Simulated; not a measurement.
# ZnSe (Stilleite): G0W0 on DFT+U starts

Aim: G0W0 for ZnSe (Stilleite) as the U on Zn d of the start is raised.

Program: an electronic-structure code. Level of theory: G0W0 on a series of starts, plane waves, PAW. Results are calculated unless marked as measured.

**The experiments to reproduce.**

- Gap 2.695 ± 0.003 eV: excitonic gap from free-exciton PL, not corrected for exciton binding; photoluminescence; 300 K; bulk crystal (Bridgman-grown crystal, polished and etched) (“Alloy Disordering Effects on the Thermal Conductivity and Energy Gap Temperature Dependence of Cd1−xZnxSe Ternary Crystals Grown by the Bridgman Method”, 2023, pmc:10253836).

Most raw output is cut from this account.

## 1. Starting point

It takes space group F-43m (No. 216, cubic). The conventional cell has a = 5.668 Å, b = 5.668 Å, c = 5.668 Å, α = 90.00°, β = 90.00°, γ = 90.00°. Nearest to Zn lie 4 Se at 2.45 Å. Nearest to Se lie 4 Zn at 2.45 Å. Farther neighbours and most contacts between anions are not listed.

The cell and positions come from the Crystallography Open Database and are kept as given unless a step says otherwise.

## 2. Start PBE

G0W0 replaces the xc potential by the self-energy, built once from these orbitals. Only a window of levels is corrected, while the sums run over the empty bands that the input names. This step takes PAW set soft_1 files.

This step: G0W0 on PBE, plane waves, PAW; PAW set soft_1.

The input, input.yaml:

```yaml
crystal:
  lattice:
    - [0.0, 2.8338, 2.8338]
    - [2.8338, 0.0, 2.8338]
    - [2.8338, 2.8338, 0.0]
  atoms:
    - { symbol: Zn, position: [0.0, 0.0, 0.0] }
    - { symbol: Se, position: [0.25, 0.25, 0.25] }
kpoints:
  mp_grid: { grid: [6, 6, 6] }
hamiltonian:
  xc: pbe
  pseudopotentials: { kind: paw, paw: { folder: soft_1 } }
scf:
  occupations: { method: fixed }
gw:
  n_empty_bands: 189
  ecut_chi: 150.0
  qp_bands: [v2, c2]
  qp_kpoints: band_edges
  screening: { model: contour_deformation }
```

On the command line:

```
$ dft run input.yaml --threads 3 --pin off --max-ram 92160MiB --backend cuda --events-out ev --progress --plain --runs-dir out --devices 1 --max-vram 13GiB
```

The job ended after 26 s (1 × NVIDIA H100 80GB HBM3 (shared by 6 runs) with 3 threads of AMD EPYC 7R13 (Zen 3), shared host; peak memory 1.2 GiB).

This step gave:

- bands summed: 203
- RPA ε∞ on this mesh (eigenvalues): 8.531, 8.531, 8.531
- plane waves in the screening matrix: 181
- q-points in the mesh: 216
- G0W0 gap on the mesh: 2.381 eV
- k of the valence top: 0, 0, 0
- k of the conduction bottom: 0, 0, 0
- starting gap on the mesh: 1.283 eV
- Z at the valence top: 0.7633
- Z at the conduction bottom: 0.7916
- least direct G0W0 gap on the computed points: 2.381 eV

The gap on the mesh goes from 1.28 eV to 2.38 eV, a correction of +1.10 eV. Between the two edge states, bare exchange in place of the xc potential would open the gap by 6.94 eV, and correlation takes back 5.85 eV.

## 3. Start PBE+U(Zn-d,2)

A Hubbard term shifts the chosen shell in the start, and with it the screening and the orbitals.

This step: G0W0 on PBE+U, plane waves, PAW; PAW set soft_1.

Changes to input.yaml since step 2:

```diff
@@ -12,2 +12,5 @@
   xc: pbe
+  hubbard:
+    projectors: ortho-atomic
+    sites: [{ species: Zn, l: d, u_eff: 2.0 }]
   pseudopotentials: { kind: paw, paw: { folder: soft_1 } }
```

Elapsed: 24 s, on 1 × NVIDIA H100 80GB HBM3 (shared by 6 runs) with 3 threads; peak memory 1.2 GiB; 26 s of CPU time.

This step gave:

| Property | Result |
| --- | --- |
| bands summed | 203 |
| RPA ε∞ on this mesh (eigenvalues) | 8.304, 8.304, 8.304 |
| plane waves in the screening matrix | 181 |
| q-points in the mesh | 216 |
| G0W0 gap on the mesh | 2.409 eV |
| k of the valence top | 0, 0, 0 |
| k of the conduction bottom | 0, 0, 0 |
| starting gap on the mesh | 1.331 eV |
| Z at the valence top | 0.7656 |
| Z at the conduction bottom | 0.7934 |
| least direct G0W0 gap on the computed points | 2.409 eV |

Against the run with 6×6×6 mesh, 189 empty bands, screening to 150 eV, PAW set soft_1 files on PBE, the gap moves by +0.03 eV, while the start moved by +0.05 eV.

## 4. Start PBE+U(Zn-d,3)

Changes to input.yaml since step 3:

```diff
@@ -14,3 +14,3 @@
     projectors: ortho-atomic
-    sites: [{ species: Zn, l: d, u_eff: 2.0 }]
+    sites: [{ species: Zn, l: d, u_eff: 3.0 }]
   pseudopotentials: { kind: paw, paw: { folder: soft_1 } }
```

It took 27 s on 1 × NVIDIA H100 80GB HBM3 (shared by 6 runs) with 3 threads; peak memory 1.2 GiB.

Numbers from this step:

* bands summed: 203
* RPA ε∞ on this mesh (eigenvalues): 8.212, 8.212, 8.212
* plane waves in the screening matrix: 181
* G0W0 gap on the mesh: 2.423 eV
* k of the valence top: 0, 0, 0
* k of the conduction bottom: 0, 0, 0
* starting gap on the mesh: 1.351 eV
* least direct G0W0 gap on the computed points: 2.423 eV

Against the run with 6×6×6 mesh, 189 empty bands, screening to 150 eV, PAW set soft_1 files on PBE+U(Zn-d,2), the gap moves by +0.015 eV, while the start moved by +0.02 eV.

## 5. Start PBE+U(Zn-d,5)

Changes to input.yaml since step 4:

```diff
@@ -14,3 +14,3 @@
     projectors: ortho-atomic
-    sites: [{ species: Zn, l: d, u_eff: 3.0 }]
+    sites: [{ species: Zn, l: d, u_eff: 5.0 }]
   pseudopotentials: { kind: paw, paw: { folder: soft_1 } }
```

Wall time 17 s (1 × NVIDIA H100 80GB HBM3 (shared by 6 runs) with 3 threads); peak memory 1.2 GiB; 15 s of CPU time.

This step gave:

| Item | Value |
| --- | --- |
| bands summed | 203 |
| RPA ε∞ on this mesh (eigenvalues) | 8.061, 8.061, 8.061 |
| plane waves in the screening matrix | 181 |
| G0W0 gap on the mesh | 2.452 eV |
| k of the valence top | 0, 0, 0 |
| k of the conduction bottom | 0, 0, 0 |
| starting gap on the mesh | 1.386 eV |
| least direct G0W0 gap on the computed points | 2.452 eV |

Against the run with 6×6×6 mesh, 189 empty bands, screening to 150 eV, PAW set soft_1 files on PBE+U(Zn-d,3), the gap moves by +0.03 eV, while the start moved by +0.03 eV.

## 6. The series

All with 6×6×6 mesh, 189 empty bands, screening to 150 eV, PAW set soft_1 files. Times are wall times on 1 × NVIDIA H100 80GB HBM3 (shared by 6 runs) with 3 threads of AMD EPYC 7R13 (Zen 3), shared host, good to a factor of about two.

```csv
U on Zn d (eV),starting gap (eV),G0W0 gap (eV),shift (eV),mean RPA ε∞,time
0,1.28,2.38,+1.10,8.53,26 s
2,1.33,2.41,+1.08,8.30,24 s
3,1.35,2.42,+1.07,8.21,27 s
5,1.39,2.45,+1.07,8.06,17 s
```

## 7. Outcome

```
PBE           : start 1.28 eV, G0W0 2.38 eV
PBE+U(Zn-d,2) : start 1.33 eV, G0W0 2.41 eV
PBE+U(Zn-d,3) : start 1.35 eV, G0W0 2.42 eV
PBE+U(Zn-d,5) : start 1.39 eV, G0W0 2.45 eV
known limits  : not at the basis limit; no spin-orbit coupling
```

From 0 to 5 eV the starting gap changes by +0.10 eV and the G0W0 gap by +0.07 eV, while the mean ε∞ goes from 8.53 to 8.06. The correction stays positive over the whole series, so no start here reproduces itself. Against experiment, by G0W0@PBE: the direct gap of 2.38 eV lies −0.31 eV from the measured 2.695 ± 0.003 eV (exciton, 300 K, 2023). An exciton line or allowed optical edge lies below the quasiparticle gap by the binding energy; a forbidden edge can push the onset above it. The fundamental gap at the top of the series is 2.45 eV. These are gaps on a coarse mesh. The calculation has static nuclei and no excitons; a measured gap holds zero-point and thermal motion, which mostly lowers it. Against the values above the computed gap that would widen the miss. Too strong a screening could explain it: the start's gap is only 1.28 eV, and one shot does not repair that. Bands and cutoff are finite, so the gap is not at the basis limit. The miss can reach some tenths of an eV and take either sign; the mesh is an error of its own. The many-body steps are scalar-relativistic: spin-orbit coupling is not in them.

[Paths, hosts, dates, memory and timing lines, banners, echoed tables and standing remarks are left out of the program output.]

[Logs are printed without paths, hosts, clocks, repeated set-up lines and the standing remarks that a program may print on its own settings, such as how far it seeks lower states.]

[Runs of the session that timed out or met a known fault of the program may be left out.]

[Cells called generated may have been cut or substituted from an entry of the Crystallography Open Database or the Materials Project.]

[Hosts, paths, dates, database ids (printed as entryN), source tags and the programs' standing remarks are cut or masked in the printed files.]
